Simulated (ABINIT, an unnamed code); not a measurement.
# AlAs (F-43m): Bethe-Salpeter spectra with ABINIT, part 2 of 3

Wanted: excitons and ε₂ of AlAs (F-43m), with cost.

ABINIT 10.8.3.22 (patched build) and the unnamed code; LDA and many-body steps on it, plane waves. Known limits of the many-body steps: not at the basis limit; exchange with frozen shells missing; no spin-orbit coupling; coarse k mesh; bindings not settled in the k mesh.

So far. Step 5 (Excitons): The lowest state lies at 2.491 eV, 0.175 eV under the direct gap. Step 6 (Triplet (no exchange term)): The lowest triplet lies at 2.462 eV; without spin-orbit coupling triplets are dark, so no spectrum is read.

## 7. Beyond Tamm-Dancoff

Level of this step: Bethe-Salpeter equation on LDA with a scissors shift, plane waves, norm-conserving pseudopotentials (ABINIT).

run.abi reads:

```
acell 3*1.0 Angstrom
rprim 
  0.000000000000 2.830400000000 2.830400000000
  2.830400000000 0.000000000000 2.830400000000
  2.830400000000 2.830400000000 -0.000000000000
ntypat 2
znucl 13 33
natom 2
typat 1 2
xred 
  0.000000000000 0.000000000000 0.000000000000
  0.250000000000 0.250000000000 0.250000000000
pp_dirpath "pseudos"
pseudos "Al.upf, As.upf"
ecut 34
ngkpt 4 4 4
nshiftk 1
shiftk 0 0 0
kptopt 1
chksymbreak 0
istwfk *1
occopt 1
irdwfk 1
optdriver 99
bs_calctype 1
mbpt_sciss 0.831 eV
bs_loband 7
nband 13
bs_exchange_term 1
bs_coulomb_term 11
bs_coupling 1
bs_algorithm 1
bs_freq_mesh 0 7 0.05 eV
zcut 0.15 eV
ecuteps 3.6
ecutwfn 17
inclvkb 2
irdscr 1
indata_prefix "in"
outdata_prefix "out"
tmpdata_prefix "tmp"
```

Command:

```console
> abinit run.abi > log
```

Numbers of over 12 decimals in the logs are rounded to 6 here.

What it wrote:

```text
.Version 10.8.3.22 of ABINIT. v10.8.2 released Aug 2026.

 Symmetries : space group F-4 3 m (#216); Bravais cF (face-center cubic)
[... echo of the input left out ...]
== DATASET  1 ==================================================================
-   mpi_nproc: 1, omp_nthreads: -1 (-1 if OMP is not activated)

--- !DatasetInfo
iteration_state: {dtset: 1, }
dimensions: {natom: 2, nkpt: 8, mband: 13, nsppol: 1, nspinor: 1, nspden: 1, mpw: 1036, }
cutoff_energies: {ecut:  17.0, pawecutdg:  -1.0, }
electrons: {nelect:   1.80000000E+01, charge:   0.00000000E+00, occopt:   1.00000000E+00, tsmear:   1.00000000E-02, }

 Exciton: Calculation of dielectric properties by solving the Bethe-Salpeter equation
 in frequency domain and reciprocal space on a transitions basis set.
 Based on a program developed by L. Reining, V. Olevano, F. Sottile,
 S. Albrecht, and G. Onida. Incorporated in ABINIT by M. Giantomassi.

.Using double precision arithmetic ; gwpc =  8

[... cell and pseudopotentials left out ...]
--------------------------------------------------------------------------------

 ==== K-mesh for the wavefunctions ====
 Number of points in the irreducible wedge :     8
[... list of points left out ...]
 Together with 24 symmetry operations and time-reversal symmetry
 yields    64 points in the full Brillouin Zone.

 ==== Q-mesh for the screening function ====
 Number of points in the irreducible wedge :     8
[... list of points left out ...]
 Together with 24 symmetry operations and time-reversal symmetry
 yields    64 points in the full Brillouin Zone.

 vcoul_init : cutoff-mode = AUXILIARY_FUNCTION
 q-points for optical limit:   1
     1)      0.000010    0.000020    0.000030
 setmesh: FFT mesh size selected  =    24x   24x   24
[...]
q = (  0.982961  0.000000  0.000000) [r.l.u.]
 q = (  0.000000  0.982961  0.000000) [r.l.u.]
 q = (  0.000000  0.000000  0.982961) [r.l.u.]
 q = (  0.000000  0.851269  0.851269) [r.l.u.]
 q = (  0.851269  0.000000  0.851269) [r.l.u.]
 q = (  0.851269  0.851269  0.000000) [r.l.u.]
 Number of electrons calculated from density =   17.6258; Expected =   18.0000
 average of density, n =  0.057594
 r_s =    1.6064
 omega_plasma =   23.1497 [eV]

. Writing resonant excitonic Hamiltonian on file out_BSR; file size=   0.00 [Gb].
. Writing coupling excitonic Hamiltonian on file out_BSC; file size=   0.00 [Gb].
. Direct diagonalization of the full excitonic Hamiltonian, Matrix size= 1536
. Using LAPACK sequential version to solve FHv = ev with H positive definite.
 First excitonic eigenvalue:    2.49 [eV].
 Last  excitonic eigenvalue:   16.33 [eV].

 GW  direct gap       2.67  0.00 [eV]
 EXC direct gap       2.49  0.00 [eV]
 EXC binding energy   0.18  0.00 [eV]

 Excitonic eigenvalues up to the GW energy gap [eV]
769 (  2.49  0.00)
770 (  2.49  0.00)
771 (  2.49  0.00)

 Macroscopic dielectric function:
 omega [eV] <KS_RPA_nlf>  <GW_RPA_nlf>  <BSE>
   0.0000  17.4676   0.0000  14.1482   0.0000  15.0147   0.0000
   0.0500  17.4721   0.0274  14.1502   0.0121  15.0175   0.0168
   0.1000  17.4856   0.0549  14.1563   0.0242  15.0259   0.0338
[...]
0.4000  17.7629   0.2317  14.2780   0.0994  15.1956   0.1393
   0.4500  17.8440   0.2647  14.3130   0.1126  15.2447   0.1582

 Writing KS-RPA macroscopic dielectric function without local fields to file: out_RPA_NLF_MDF
 Writing GW-RPA macroscopic dielectric function without local fields to file: out_GW_NLF_MDF
 Writing EXC Macroscopic dielectric function to file: out_EXC_MDF

== END DATASET(S) ==============================================================
================================================================================

 -outvars: echo values of variables after computation  --------
           etotal      0.0000000000E+00
            nband          13
             nkpt           8
          spgroup         216
 [... the other variables as echoed above ...]

 Calculation completed.
```

Numbers from this step:

| Property | Result |
| --- | --- |
| direct gap of the transition levels | 2.666 eV |
| transitions in the window | 768 |
| lowest state | 2.49 eV |
| binding of the lowest state below the direct gap | 0.1758 eV |
| Coulomb term of one mesh cell | 0.1837 eV |

The binding is 0.96 times the screened Coulomb term of one mesh cell (0.18 eV), so it is not shown settled.

The lowest state lies at 2.490 eV, 0.176 eV under the direct gap.

The ε₂ has structure finer than the step of the table below, so its rows give means over 0.2 eV, whole bins alone (the curve runs from 0 to 6.95 eV). Peaks (eV: height): BSE 2.50: 24.1, 3.45: 58.5, 4.75: 42.5, 6.05: 12.6; no electron-hole interaction 2.65: 16.4, 3.75: 48.0, 4.95: 60.0, 6.20: 19.4; Kohn-Sham, no shift 1.85: 16.4, 2.95: 48.0, 4.10: 59.3, 5.40: 19.3.

Mean over the three Cartesian directions of q; broadening 0.15 eV; transition window only. Limits: finite bands, cutoff and mesh; exchange with frozen shells missing; no spin-orbit coupling; coarse k mesh; exciton not shown settled in the k mesh. Table of ε₂ by photon energy; means over each step:

```tsv
photon energy (eV)	BSE	no electron-hole interaction	Kohn-Sham, no shift
0.2	0.0683	0.0488	0.111
0.4	0.140	0.0996	0.233
0.6	0.220	0.154	0.377
0.8	0.312	0.216	0.565
1.0	0.426	0.289	0.842
1.2	0.574	0.378	1.32
1.4	0.780	0.494	2.36
1.6	1.10	0.655	5.71
1.8	1.64	0.898	14.2
2.0	2.79	1.32	9.23
2.2	6.14	2.21	5.19
2.4	17.6	4.92	6.22
2.6	17.2	13.3	13.0
2.8	8.22	10.6	35.0
3.0	8.81	5.43	40.5
3.2	19.2	5.87	17.3
3.4	49.6	11.2	12.9
3.6	38.8	30.9	15.6
3.8	16.3	43.2	24.5
4.0	11.6	19.7	44.8
4.2	15.7	12.7	52.8
4.4	22.5	15.3	26.3
4.6	34.7	22.3	11.2
4.8	38.1	40.8	8.01
5.0	20.5	55.2	10.8
5.2	9.02	30.2	13.1
5.4	5.45	12.6	18.1
5.6	6.37	8.02	9.99
5.8	7.90	10.4	4.41
6.0	11.6	12.5	2.72
6.2	8.56	18.1	2.14
6.4	3.88	11.5	1.90
6.6	2.36	4.88	2.72
6.8	1.73	2.90	3.45
```

## 8. RPA with local fields (no direct term)

run.abi, as its differences from that of step 7:

```diff
@@ -29,6 +29,6 @@
 bs_exchange_term 1
-bs_coulomb_term 11
-bs_coupling 1
-bs_algorithm 1
-bs_freq_mesh 0 7 0.05 eV
+bs_coulomb_term 0
+bs_coupling 0
+bs_algorithm 2
+bs_freq_mesh 0 9 0.05 eV
 zcut 0.15 eV
@@ -38,2 +38,4 @@
 irdscr 1
+bs_haydock_niter 300
+bs_haydock_tol -0.02 0
 indata_prefix "in"
```

Command:

```console
> abinit run.abi > log
```

What it wrote:

```text
.Version 10.8.3.22 of ABINIT. v10.8.2 released Aug 2026.

 Symmetries : space group F-4 3 m (#216); Bravais cF (face-center cubic)
[... echo of the input left out ...]
== DATASET  1 ==================================================================
-   mpi_nproc: 1, omp_nthreads: -1 (-1 if OMP is not activated)

--- !DatasetInfo
iteration_state: {dtset: 1, }
dimensions: {natom: 2, nkpt: 8, mband: 13, nsppol: 1, nspinor: 1, nspden: 1, mpw: 1036, }
cutoff_energies: {ecut:  17.0, pawecutdg:  -1.0, }
[...]
0.0500  17.4721   0.0274  14.1502   0.0121  13.4083   0.0108
   0.1000  17.4856   0.0549  14.1563   0.0242  13.4137   0.0216
[...]
0.4000  17.7629   0.2317  14.2780   0.0994  13.5223   0.0886
   0.4500  17.8440   0.2647  14.3130   0.1126  13.5535   0.1004

== END DATASET(S) ==============================================================
================================================================================

 -outvars: echo values of variables after computation  --------
           etotal      0.0000000000E+00
            nband          13
             nkpt           8
          spgroup         216
 [... the other variables as echoed above ...]

 Calculation completed.
```

This step gave:

| Quantity | Value |
| --- | --- |
| direct gap of the transition levels | 2.666 eV |
| transitions in the window | 768 |

## 9. Dielectric constant by perturbation theory

This step: unnamed code; DFT, LDA, linear response to an electric field, plane waves, PAW.

ε∞ sets how strongly the crystal screens. Perturbation theory gives it with local fields and without a sum over empty bands.

input.yaml reads:

```yaml
crystal:
  lattice:
    - [0.0, 2.8304, 2.8304]
    - [2.8304, 0.0, 2.8304]
    - [2.8304, 2.8304, 0.0]
  atoms:
    - { symbol: Al, position: [0.0, 0.0, 0.0] }
    - { symbol: As, position: [0.25, 0.25, 0.25] }
kpoints:
  mp_grid: { grid: [6, 6, 6] }
hamiltonian:
  xc: lda
scf:
  occupations: { method: fixed }
dielectric: {}
```

Command:

```console
> dft run input.yaml --threads 1 --pin off --max-ram 1382MiB --backend cpu --events-out ev --progress --plain --runs-dir out
```

What it wrote:

```text
Engine: dft, aarch64-unknown-linux-gnu
Pseudopotentials: kind: paw
Pseudopotential: Al, paw, valence charge 3, recommended cutoff 420 eV (normal), Al.paw
Pseudopotential: As, paw, valence charge 15, recommended cutoff 420 eV (normal), As.paw
Functional definition: SPW92
  exchange = slater_x
  correlation = pw_c
Crystal: 2 atoms, lattice volume = 45.350 Å³
[...]
site 0:
         2.16054   -0.00000   -0.00000
        -0.00000    2.16054    0.00000
        -0.00000   -0.00000    2.16054
    site 1:
        -2.16054    0.00000    0.00000
         0.00000   -2.16054   -0.00000
         0.00000    0.00000   -2.16054
  Z* charge neutrality: 2.403e-5 e pre-enforcement
  solved inside a basis spanned on kpoints, on 8×8×8 k-points transformed towards the longest dipole: ε∞ is read to err by 2.7e-2, Z* by 1.6e-2 e (field_mesh: kpoints solves on kpoints); Z* is corrected for what the basis lacks
[key lines of the parts left out:]
SCF converged after 7 iterations
Free energy (F): -5287.475657 eV
Fermi energy:    6.126678 eV
```

It took 21 s on 1 thread; peak memory 0.41 GiB.

The field response gives a mean ε∞ of 9.55, which the model screening below takes as its input.

## 10. Model screening

This step: ABINIT 10.8.3.22 (patched build); Bethe-Salpeter equation on LDA with a scissors shift, plane waves, norm-conserving pseudopotentials.

run.abi, as its differences from that of step 8:

```diff
@@ -29,3 +29,3 @@
 bs_exchange_term 1
-bs_coulomb_term 0
+bs_coulomb_term 21
 bs_coupling 0
@@ -37,3 +37,4 @@
 inclvkb 2
-irdscr 1
+mdf_epsinf 9.55
+irdden 1
 bs_haydock_niter 300
```

Command:

```console
> abinit run.abi > log
```

What it wrote:

```text
.Version 10.8.3.22 of ABINIT. v10.8.2 released Aug 2026.

 Symmetries : space group F-4 3 m (#216); Bravais cF (face-center cubic)
[... echo of the input left out ...]
== DATASET  1 ==================================================================
-   mpi_nproc: 1, omp_nthreads: -1 (-1 if OMP is not activated)

--- !DatasetInfo
iteration_state: {dtset: 1, }
dimensions: {natom: 2, nkpt: 8, mband: 13, nsppol: 1, nspinor: 1, nspden: 1, mpw: 1036, }
cutoff_energies: {ecut:  17.0, pawecutdg:  -1.0, }
[...]
0.0500  17.4721   0.0274  14.1502   0.0121  15.6407   0.0177
   0.1000  17.4856   0.0549  14.1563   0.0242  15.6495   0.0354
[...]
0.4000  17.7629   0.2317  14.2780   0.0994  15.8274   0.1462
   0.4500  17.8440   0.2647  14.3130   0.1126  15.8789   0.1661

== END DATASET(S) ==============================================================
================================================================================

 -outvars: echo values of variables after computation  --------
           etotal      0.0000000000E+00
            nband          13
             nkpt           8
          spgroup         216
 [... the other variables as echoed above ...]

 Calculation completed.
```

This step gave:

```yaml
direct_gap_of_the_transition_levels: 2.666 eV
transitions_in_the_window: 768
coulomb_term_of_one_mesh_cell: 0.3003 eV
```

The ε₂ has structure finer than the step of the table below, so its rows give means over 0.25 eV, whole bins alone (the curve runs from 0 to 9 eV). Peaks (eV: height): BSE 2.400: 20.9, 3.400: 55.9, 4.650: 49.6, 5.950: 15.7; no electron-hole interaction 2.650: 16.4, 3.750: 48.0, 4.950: 60.0, 6.200: 19.4; Kohn-Sham, no shift 1.850: 16.4, 2.950: 48.0, 4.100: 59.3, 5.400: 19.3.

Mean over the three Cartesian directions of q; broadening 0.15 eV; transition window only. Limits: finite bands, cutoff and mesh; exchange with frozen shells missing; no spin-orbit coupling; coarse k mesh; exciton not shown settled in the k mesh. ε₂ against photon energy; means over each step:

```tsv
photon energy (eV)	BSE	no electron-hole interaction	Kohn-Sham, no shift
0.25	0.0900	0.0613	0.141
0.50	0.188	0.127	0.302
0.75	0.303	0.200	0.514
1.00	0.452	0.289	0.848
1.25	0.665	0.405	1.52
1.50	1.01	0.569	3.62
1.75	1.71	0.830	12.1
2.00	3.71	1.33	9.48
2.25	12.7	2.68	5.22
2.50	14.5	8.71	8.70
2.75	6.93	12.5	28.5
3.00	10.6	5.59	39.2
3.25	35.6	6.74	15.2
3.50	43.6	19.4	14.3
3.75	16.0	42.8	21.4
4.00	13.7	20.6	44.8
4.25	19.1	13.4	46.4
4.50	36.7	17.6	17.3
4.75	40.3	35.5	8.30
5.00	16.5	53.4	10.6
5.25	7.00	24.7	14.9
5.50	7.49	9.45	14.8
5.75	9.63	9.51	5.35
6.00	14.1	12.8	2.75
6.25	6.46	17.2	2.05
6.50	3.06	7.50	2.18
6.75	2.09	3.28	3.43
7.00	1.77	2.21	1.99
7.25	2.78	1.97	1.48
7.50	2.38	3.20	2.27
7.75	1.35	2.57	2.95
8.00	1.70	1.46	2.57
8.25	2.34	2.02	2.26
8.50	2.85	2.66	3.43
8.75	2.18	2.95	2.88
```

## 11. Empty states on the mesh, 4×4×4 mesh, 23 bands

This step: DFT, LDA, plane waves, norm-conserving pseudopotentials.

run.abi reads:

```
acell 3*1.0 Angstrom
rprim 
  0.000000000000 2.830400000000 2.830400000000
  2.830400000000 0.000000000000 2.830400000000
  2.830400000000 2.830400000000 -0.000000000000
ntypat 2
znucl 13 33
natom 2
typat 1 2
xred 
  0.000000000000 0.000000000000 0.000000000000
  0.250000000000 0.250000000000 0.250000000000
pp_dirpath "pseudos"
pseudos "Al.upf, As.upf"
ecut 34
ngkpt 4 4 4
nshiftk 1
shiftk 0.11 0.21 0.31
kptopt 3
chksymbreak 0
iscf -2
irdden 1
istwfk *1
nband 23
nbdbuf 4
tolwfr 1e-09
nstep 60
prtvol 0
indata_prefix "in"
outdata_prefix "out"
tmpdata_prefix "tmp"
```

Command:

```console
> abinit run.abi > log
```

What it wrote:

```text
.Version 10.8.3.22 of ABINIT. v10.8.2 released Aug 2026.

 Symmetries : space group F-4 3 m (#216); Bravais cF (face-center cubic)
[... echo of the input left out ...]
== DATASET  1 ==================================================================
-   mpi_nproc: 1, omp_nthreads: -1 (-1 if OMP is not activated)

--- !DatasetInfo
iteration_state: {dtset: 1, }
dimensions: {natom: 2, nkpt: 64, mband: 23, nsppol: 1, nspinor: 1, nspden: 1, mpw: 2910, }
cutoff_energies: {ecut:  34.0, pawecutdg:  -1.0, }
[...]
-1.13535   -1.13526   -1.13523   -1.13489   -1.13478   -0.30007    0.11750    0.13164
   0.13459    0.22024    0.28941    0.29736    0.30021    0.45256    0.46340    0.46893
   0.55292    0.55756    0.57349    0.69112    0.96771    0.97746    0.99324
 prteigrs : prtvol=0 or 1, do not print more k-points.

== END DATASET(S) ==============================================================
================================================================================

 -outvars: echo values of variables after computation  --------
            nband          23
             nkpt          64
          spgroup         216
 [... the other variables as echoed above ...]

 Calculation completed.
```

Numbers from this step:

| Property | Result |
| --- | --- |
| gap | 1.510 eV |
| k of the valence top | 0.0275, 0.0525, 0.0775 |
| k of the conduction bottom | 0.0275, -0.4475, -0.4225 |
| least direct gap | 2.331 eV |
| k points computed | 64 |
| lowest point of the top converged band, above the valence top | 11.94 eV |

On this mesh the gap is 1.510 eV.

## 12. Shifted k mesh (4×4×4)

This step: Bethe-Salpeter equation on LDA with a scissors shift, plane waves, norm-conserving pseudopotentials.

run.abi, as its differences from that of step 11:

```diff
@@ -20,10 +20,23 @@
 chksymbreak 0
-iscf -2
+istwfk *1
+occopt 1
+irdwfk 1
+optdriver 99
+bs_calctype 1
+mbpt_sciss 0.831 eV
+bs_loband 7
+nband 13
+bs_exchange_term 1
+bs_coulomb_term 21
+bs_coupling 0
+bs_algorithm 2
+bs_freq_mesh 0 9 0.05 eV
+zcut 0.15 eV
+ecuteps 3
+ecutwfn 17
+inclvkb 2
+mdf_epsinf 9.55
 irdden 1
-istwfk *1
-nband 23
-nbdbuf 4
-tolwfr 1e-09
-nstep 60
-prtvol 0
+bs_haydock_niter 300
+bs_haydock_tol -0.02 0
 indata_prefix "in"
```

Command:

```console
> abinit run.abi > log
```

What it wrote:

```text
.Version 10.8.3.22 of ABINIT. v10.8.2 released Aug 2026.

 Symmetries : space group F-4 3 m (#216); Bravais cF (face-center cubic)
[... echo of the input left out ...]
== DATASET  1 ==================================================================
-   mpi_nproc: 1, omp_nthreads: -1 (-1 if OMP is not activated)

--- !DatasetInfo
iteration_state: {dtset: 1, }
dimensions: {natom: 2, nkpt: 64, mband: 13, nsppol: 1, nspinor: 1, nspden: 1, mpw: 1032, }
cutoff_energies: {ecut:  17.0, pawecutdg:  -1.0, }
[...]
0.0500  12.3771   0.0121  10.3939   0.0064  11.4537   0.0091
   0.1000  12.3831   0.0243  10.3971   0.0128  11.4583   0.0183
[...]
0.4000  12.5054   0.1001  10.4613   0.0520  11.5502   0.0748
   0.4500  12.5407   0.1135  10.4797   0.0588  11.5766   0.0847

== END DATASET(S) ==============================================================
================================================================================

 -outvars: echo values of variables after computation  --------
           etotal      0.0000000000E+00
            nband          13
             nkpt          64
          spgroup         216
 [... the other variables as echoed above ...]

 Calculation completed.
```

Numbers from this step:

- direct gap of the transition levels: 3.162 eV
- transitions in the window: 768
- Coulomb term of one mesh cell: 0.3003 eV

## 13. Empty states on the mesh, 6×6×6 mesh, 23 bands

This step: DFT, LDA, plane waves, norm-conserving pseudopotentials.

run.abi reads:

```
acell 3*1.0 Angstrom
rprim 
  0.000000000000 2.830400000000 2.830400000000
  2.830400000000 0.000000000000 2.830400000000
  2.830400000000 2.830400000000 -0.000000000000
ntypat 2
znucl 13 33
natom 2
typat 1 2
xred 
  0.000000000000 0.000000000000 0.000000000000
  0.250000000000 0.250000000000 0.250000000000
pp_dirpath "pseudos"
pseudos "Al.upf, As.upf"
ecut 34
ngkpt 6 6 6
nshiftk 1
shiftk 0.11 0.21 0.31
kptopt 3
chksymbreak 0
iscf -2
irdden 1
istwfk *1
nband 23
nbdbuf 4
tolwfr 1e-09
nstep 60
prtvol 0
indata_prefix "in"
outdata_prefix "out"
tmpdata_prefix "tmp"
```

Command:

```console
> abinit run.abi > log
```

What it wrote:

```text
.Version 10.8.3.22 of ABINIT. v10.8.2 released Aug 2026.

 Symmetries : space group F-4 3 m (#216); Bravais cF (face-center cubic)
[... echo of the input left out ...]
== DATASET  1 ==================================================================
-   mpi_nproc: 1, omp_nthreads: -1 (-1 if OMP is not activated)

--- !DatasetInfo
iteration_state: {dtset: 1, }
dimensions: {natom: 2, nkpt: 216, mband: 23, nsppol: 1, nspinor: 1, nspden: 1, mpw: 2912, }
cutoff_energies: {ecut:  34.0, pawecutdg:  -1.0, }
[...]
-1.13537   -1.13533   -1.13531   -1.13494   -1.13486   -0.30095    0.12688    0.13420
   0.13553    0.21217    0.29132    0.29496    0.29620    0.45766    0.46206    0.46964
   0.55320    0.55537    0.56337    0.68222    0.98630    0.99009    0.99842
 prteigrs : prtvol=0 or 1, do not print more k-points.

== END DATASET(S) ==============================================================
================================================================================

 -outvars: echo values of variables after computation  --------
            nband          23
             nkpt         216
          spgroup         216
 [... the other variables as echoed above ...]

 Calculation completed.
```

This step gave:

| Item | Value |
| --- | --- |
| gap | 1.422 eV |
| k of the valence top | 0.0183, 0.035, 0.0517 |
| k of the conduction bottom | 0.0183, -0.465, -0.4483 |
| least direct gap | 2.085 eV |
| k points computed | 216 |
| lowest point of the top converged band, above the valence top | 11.64 eV |

On this mesh the gap is 1.422 eV.

(Continued in part 3 of 3.)

[Paths, hosts, dates, memory and timing lines, banners, echoed tables and standing remarks are left out of the program output.]

[Logs are printed without paths, hosts, clocks, repeated set-up lines and the standing remarks that a program may print on its own settings, such as how far it seeks lower states.]

[Runs of the session that timed out or met a known fault of the program may be left out.]

[Hosts, paths, dates, database ids (printed as entryN), source tags and the programs' standing remarks are cut or masked in the printed files.]

[G0W0 gaps are taken among the corrected bands and points alone; a level outside them can change the order at an edge.]

[Where the unnamed code stands beside ABINIT at settings called matched, ABINIT's density can come from a denser mesh and the files from another edition; pairs whose starting gaps differed by over 0.03 eV were left out, so agreement reads better than it is.]
